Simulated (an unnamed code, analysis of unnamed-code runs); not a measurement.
# The vacancy V_C in SiC (F-43m) at charge 0, part 2 of 2

How does the lattice of SiC (F-43m) respond to V_C at charge 0, and which states lie at the filling edge? The model is a cell of 54 host atoms with 1 C taken out.

unnamed code; plane-wave PAW DFT, PBE; relaxation and single points of a defect supercell.

So far: Set-up; Geometry, PBE.

**3. Levels and charges at this geometry**

Level of this step: plane-wave PAW DFT, PBE; single point of a neutral defect supercell on the structure relaxed with PBE; PAW set soft_1 (unnamed code).

The relaxed structure is kept and the sampling changed to a 2×2×2 shifted mesh. This run also reports how far each state near the gap is spread.

The sampling is now a 2×2×2 shifted mesh.

q0.point/input.yaml

```yaml
crystal:
  checkpoint: "../q0.relax_smeared.run"
  host: checkpoint
basis:
  ecutwfc: 420
  xc_grid: 2
hamiltonian:
  xc: pbe
  pseudopotentials: { kind: paw, paw: { folder: soft_1 } }
kpoints:
  mp_grid: { grid: [2, 2, 2], shift: [0.5, 0.5, 0.5] }
scf:
  occupations: { method: fermi_dirac, width: 0.01 }
  max_iter: 100
output:
  forces: true
  eigenvalues: true
  charged_corrections:
    epsilon: 7.06
    static_epsilon: 10.43
    defect_position: [0.416667, 0.416667, 0.416667]
  eigenstates: { localisation: true }
  populations: true
  band_densities: [{ bands: [v1, v1] }, { bands: [c1, c1] }]
  write_density: true
  write_potential: true
  volumetric_format: npy
  elf: true
checkpoint:
  read: "../q0.relax_smeared.run"
  write: "../q0.point.run"
  compress: false
  write_wavefunctions: false
  write_every: 100000
```

Started as:

```sh
$ dft run input.yaml --threads 4 --pin off --max-ram 7536MiB --backend cpu --events-out ev --progress --plain --runs-dir out
```

Numbers of over 12 decimals in the logs are rounded to 6 here.

The log of the run:

```text
[...]
Warning: the atoms were moved onto the symmetric positions of the space group found under crystal.symmetry.tolerance 1.0e-5 (fractional; [...]
Warning: crystal.symmetry: narrowed to the stabiliser of the k-point mesh — unitary ops 2 → 1; [...]
Warning: checkpoint.read: the run can stay near the saved state's solution: 51 site(s) moved relative to the saved geometry (max |Δs| = 6.286e-6 fractional); [...]
crystal.checkpoint: the structure is that of <dir>, a `relax` run, at its step 13: its result, under pbe at a charge of 0 e; 53 atoms read, 0 with a starting moment; crystal.structure_sha256 for this input is
[...]
Crystal: 53 atoms, lattice volume = 566.950 Å³
Basis set: ecut = 420 eV, 11017 PW (Γ), exchange–correlation on 128×128×128 points (8 copies of the dense FFT grid, shifted against one another)
Bands: 159, of which v1, the nominal top of the filled ones, is band 106 counted from 1 (105 counted from 0)
Symmetry: 1 space group operations
k-points: 4 of 8 (time reversal used)
[...]
SCF iter   8: F=-23697.921929 eV  HF=-23697.921929 eV  |F-HF|=6.05e-9  |Δ(HF+E_count)|=   4.66e-8  Δρ=1.43e-6  dr2=1.47e-8  ethr=4.72e-11  ⟨swp⟩=12.5  Hψ=4389  notcnv=0
SCF 1 converged in 8 iterations: F = -23697.921929 eV  dr2 = 1.47e-8
[...]
SCF converged after 8 iterations
Free energy (F): -23697.921929 eV
[...]
Internal energy: -23697.921929 eV  (E = F + TS)
E sigma→0 (E₀):  -23697.921929 eV
Fermi energy:    10.784784 eV
[...]
--- Forces (eV/Å), atoms counted from 1 ---
  atom   1  Si    -0.05345360    -0.05321692     0.01665504
  atom   2  C      0.03807621     0.03770251    -0.01266991
  [... 9 atoms left out ...]
  atom  12  C      0.02893544    -0.04156461    -0.13655167
  [... 3 atoms left out ...]
  atom  16  C     -0.08616121     0.07244651     0.20021055
  [... 7 atoms left out ...]
  atom  24  C     -0.04150279     0.02763402    -0.13606068
  [... 1 atom left out ...]
  atom  26  C     -0.06796884    -0.06727538     0.02302124
  atom  27  Si     0.27999887     0.27976851    -0.08514675
  atom  28  Si    -0.31783377    -0.31767799     0.01076430
  atom  29  C      0.07684157     0.07617648     0.02257576
  [... 2 atoms left out ...]
  atom  32  Si     0.40375115    -0.29767462    -0.73636410
  [... 6 atoms left out ...]
  atom  39  C      0.07112482    -0.08748943     0.20020054
  [... 4 atoms left out ...]
  atom  44  Si    -0.29168324     0.40975007    -0.73634682
  [... 9 atoms left out ...]
  max |Σ_I F_I| component: 9.09e-6 eV/Å
--- Band table (eV) ---
[...]
[... further k-points left out ...]
--- Löwdin populations: 53 sites ---
  site symbol       q [e]
     0     Si      3.0031
     1      C      4.9207
  [... 9 atoms left out ...]
    11      C      4.9001
  [... 3 atoms left out ...]
    15      C      4.8695
  [... 7 atoms left out ...]
    23      C      4.9001
  [... 1 atom left out ...]
    25      C      4.8850
    26     Si      3.2808
    27     Si      3.2767
    28      C      4.8868
  [... 2 atoms left out ...]
    31     Si      3.3192
  [... 6 atoms left out ...]
    38      C      4.8695
  [... 4 atoms left out ...]
    43     Si      3.3192
  [... 9 atoms left out ...]
  spilling = 0.009727 (of n_electrons = 212.000000)
--- Band densities, each state counted as filled ---
  window                                       electrons  max residual (eV)  cut levels
  bands: [v1, v1]                               2.000000             1.6e-9           0
  bands: [c1, c1]                               2.000000             2.7e-4           0
```

Wall time 24 s (4 threads of Arm Neoverse V2, shared host); peak memory 1.8 GiB.

In the SCF lines HF is the Harris–Foulkes energy and dr2 the Hartree energy of the density residual, in eV; the loop may stop once dr2 is under the threshold and the program's other checks hold. Hψ counts applications of the Hamiltonian.

Under PBE at a 2×2×2 shifted mesh the largest force component on this structure is 0.74 eV/Å, so it isn't at rest in these settings.

States next to the filling edge at the first k-point, on the run's own zero (eigenstates.tsv). The participation number counts the atoms that a state is spread over, of 53; bands count from 0.

```csv
spin,band,energy (eV),occupation,participation,largest share on,share
both,100,8.372,2.00,33.3,C51,0.05
both,101,8.476,2.00,36.2,C53,0.05
both,102,8.513,2.00,33.6,C53,0.07
both,103,8.896,2.00,35.5,C14,0.04
both,104,8.924,2.00,34.9,C14,0.05
both,105,10.613,2.00,12.6,Si27,0.19
both,106,11.390,0.00,13.0,Si28,0.22
both,107,11.517,0.00,36.3,Si28,0.07
both,108,11.683,0.00,48.6,Si5,0.03
both,109,11.793,0.00,45.8,Si27,0.06
both,110,12.137,0.00,20.2,Si32,0.13
```

Under PBE at the first k-point of a 2×2×2 shifted mesh, the highest filled state is spread over 13 of 53 atoms, and the lowest empty one, 0.78 eV above it, is spread over 13 of 53 atoms.

Valence electrons by atom (Löwdin), nearest atoms first, with the excess over far atoms of the same element, which can also hold differences between inequivalent host sites (the log counts sites from 0):

```csv
atom,distance from the centre (Å),electrons,excess
Si32,1.82,3.319,0.313
Si44,1.82,3.319,0.313
Si28,1.96,3.277,0.271
Si27,1.96,3.281,0.275
C16,3.00,4.870,-0.050
C39,3.01,4.870,-0.050
C29,3.06,4.887,-0.033
C26,3.07,4.885,-0.035
```

Smooth density of the highest filled band in the ac plane at fractional y = 0.417, through the centre, with atoms of C and Si within 0.45 Å of it.

Ten steps, logarithmic in the rise over the least value, from '0' (0.000 Å⁻³) to '9' (0.085 Å⁻³), each cell a mean:
```
31000013555321221113466654
53100013455421001112345566
65211002455431000111123466
76322211344321000122101346
77544322245421000134310135
46676432345542100233320002
24787431135664311234211111
34576334433555321123210122
44332467764233321111100123
44212578987421110011110012
34312579998632112113321111
24422578987543224434543333
65663578886445434776765455
88786478886357764798886556
78687468986368986589776666
66456547997458998557744556
54324435788547998635542234
32112332467544787523432112
11001222234432455334432001
11000112233211223566532100
01110001235531014788642100
11210001245664103688742000
11221012345555310245764210
11110023454333321014776532
```
Columns run along a (9.3 Å), rows up along c (9.3 Å). Atoms in or near the plane, at fractional coordinates: C at (0.08, 0.08), C at (0.08, 0.42), C at (0.08, 0.75), C at (0.42, 0.09), C at (0.42, 0.75), C at (0.75, 0.08), Si at (0.65, 0.32), C at (0.75, 0.42), C at (0.75, 0.75).

Smooth density of the lowest empty band in the ac plane at fractional y = 0.417, through the centre, with atoms of C and Si within 0.45 Å of it.

Values in Å⁻³, 13 rows by 16 columns, each cell a mean:
```
0.006 0.001 0.001 0.001 0.006 0.015 0.016 0.009 0.003 0.002 0.003 0.001 0.003 0.004 0.005 0.011
0.013 0.002 0.001 0.002 0.002 0.011 0.018 0.009 0.004 0.002 0.001 0.001 0.001 0.001 0.002 0.009
0.014 0.009 0.003 0.004 0.005 0.012 0.031 0.016 0.003 0.001 0.001 0.002 0.004 0.001 0.000 0.003
0.005 0.015 0.010 0.003 0.003 0.006 0.021 0.014 0.003 0.001 0.001 0.002 0.003 0.003 0.001 0.002
0.003 0.005 0.003 0.006 0.024 0.027 0.011 0.006 0.005 0.005 0.004 0.001 0.001 0.001 0.002 0.004
0.003 0.001 0.001 0.007 0.033 0.063 0.048 0.015 0.003 0.003 0.002 0.001 0.001 0.001 0.001 0.002
0.004 0.009 0.002 0.004 0.009 0.018 0.023 0.017 0.008 0.003 0.001 0.001 0.005 0.003 0.002 0.002
0.011 0.013 0.008 0.004 0.019 0.019 0.007 0.004 0.006 0.005 0.001 0.004 0.012 0.009 0.003 0.006
0.008 0.005 0.003 0.004 0.022 0.051 0.039 0.019 0.015 0.009 0.002 0.003 0.005 0.005 0.003 0.006
0.003 0.001 0.001 0.002 0.005 0.017 0.029 0.023 0.018 0.014 0.004 0.002 0.001 0.001 0.001 0.002
0.001 0.001 0.001 0.002 0.004 0.010 0.012 0.005 0.005 0.005 0.004 0.008 0.005 0.001 0.001 0.001
0.003 0.004 0.002 0.001 0.002 0.013 0.032 0.020 0.004 0.002 0.002 0.012 0.012 0.003 0.001 0.001
0.002 0.002 0.002 0.002 0.005 0.012 0.028 0.015 0.004 0.004 0.002 0.004 0.016 0.010 0.004 0.003
```
Columns run along a (9.3 Å), rows up along c (9.3 Å). Atoms in or near the plane, at fractional coordinates: C at (0.08, 0.08), C at (0.08, 0.42), C at (0.08, 0.75), C at (0.42, 0.09), C at (0.42, 0.75), C at (0.75, 0.08), Si at (0.65, 0.32), C at (0.75, 0.42), C at (0.75, 0.75).

Electrostatic potential energy in the ac plane at fractional y = 0.417, through the centre, with atoms of C and Si within 0.45 Å of it. With pseudopotentials it is smooth inside the atoms' cores, unlike the true potential.

Values in eV, 13 rows by 16 columns, each cell a mean:
```
-11   6  10   7 -10 -15   2  10   9  -3 -18  -5   8   9   3 -15
  1   7  12  12   8   2   5  11  12  10   4   2   9  12  11   6
-19 -25   4  10  10  -5 -27  -5  10  11   4 -27 -16   9  11   9
 -7 -35 -17   3  -2  -1 -30 -31   2  -1   0 -18 -36  -5   1  -2
 -8   4   5   4 -13 -11   3   3   6  -8 -19  -3   4   6  -1 -20
 -3   7  12  11   5  -1   6  11  12   8  -2  -1   9  12  10   1
-10  -9   9  12  12  11  11  12  11  11   6 -15  -6  10  12   9
-16 -43 -14   6   6  10  12  12   6  -2   0 -25 -41  -5   6   5
 -4  -5  -3   2 -13  -6   8  12   4 -21 -21  -7  -5   1  -2 -17
 -8   6  11   9  -2  -8   4  11  10  -5 -21 -16   6  11   7  -8
 -1   3  11  12  10   2  -2   9  12  11   4  -2   6  12  12   9
-20 -38  -5   9   8  -5 -40 -21   8   8   4 -30 -29   4   9   8
 -3 -21 -12   2  -9  -3 -12 -19   2  -6  -7  -9 -29  -7  -2  -9
```
Columns run along a (9.3 Å; values clipped at the 3rd and 97th percentile), rows up along c (9.3 Å). Atoms in or near the plane, at fractional coordinates: C at (0.08, 0.08), C at (0.08, 0.42), C at (0.08, 0.75), C at (0.42, 0.09), C at (0.42, 0.75), C at (0.75, 0.08), Si at (0.65, 0.32), C at (0.75, 0.42), C at (0.75, 0.75).

**4. What came out**

```yaml
charge: 0
total_moment: none, the run has no spin polarisation
energy_gained_in_the_first_finished_relaxation_of_this_state_as_set_up: 2.08 eV, from the randomly displaced start
largest_displacement_from_the_ideal_sites: 0.28 Å
atoms_nearest_to_the_centre: Si 1.82, Si 1.82, Si 1.96, Si 1.96, C 3.00, C 3.01, C 3.06 Å
highest_filled_state_at_the_first_k_point: spread over 13 of 53 atoms
lowest_empty_state_at_the_first_k_point: 0.78 eV above it, spread over 13 of 53 atoms
```

**Reading.** At charge 0 the cell relaxes by 2.08 eV from its start (a figure that depends in part on that start) in its first finished relaxation; after the last one (PBE) atoms stand up to 0.28 Å from the ideal sites; at the first k-point the highest filled state is spread over 13 of 53 atoms and the lowest empty one lies 0.78 eV above it. place-levels (PBE) holds charge 0 at 0 μB (lowest) and 2 μB (0.09 eV over the lowest), and puts (+1/0) at 1.56 eV above the valence top, with a gap of 1.37 eV. The energy fell by 2.083 eV from the randomly displaced start; against the sites as typed, Si44 ends farthest off, by 0.28 Å, once the mean shift is taken out. What this leaves open: PBE makes the gap too small and tends to spread out bound carriers; force components of up to 0.74 eV/Å remain in a run at the final settings.

[Logs are printed without paths, hosts, clocks, repeated set-up lines and the standing remarks that a program may print on its own settings, such as how far it seeks lower states.]

[Hosts, paths, dates, database ids (printed as entryN), source tags and the programs' standing remarks are cut or masked in the printed files.]

[A defect's name tells the site on which it was built; relaxed atoms can leave that site.]

[For some hosts the program warned that the k-mesh of the response run may be too coarse for force constants and the static dielectric constant; such warnings are not shown here.]
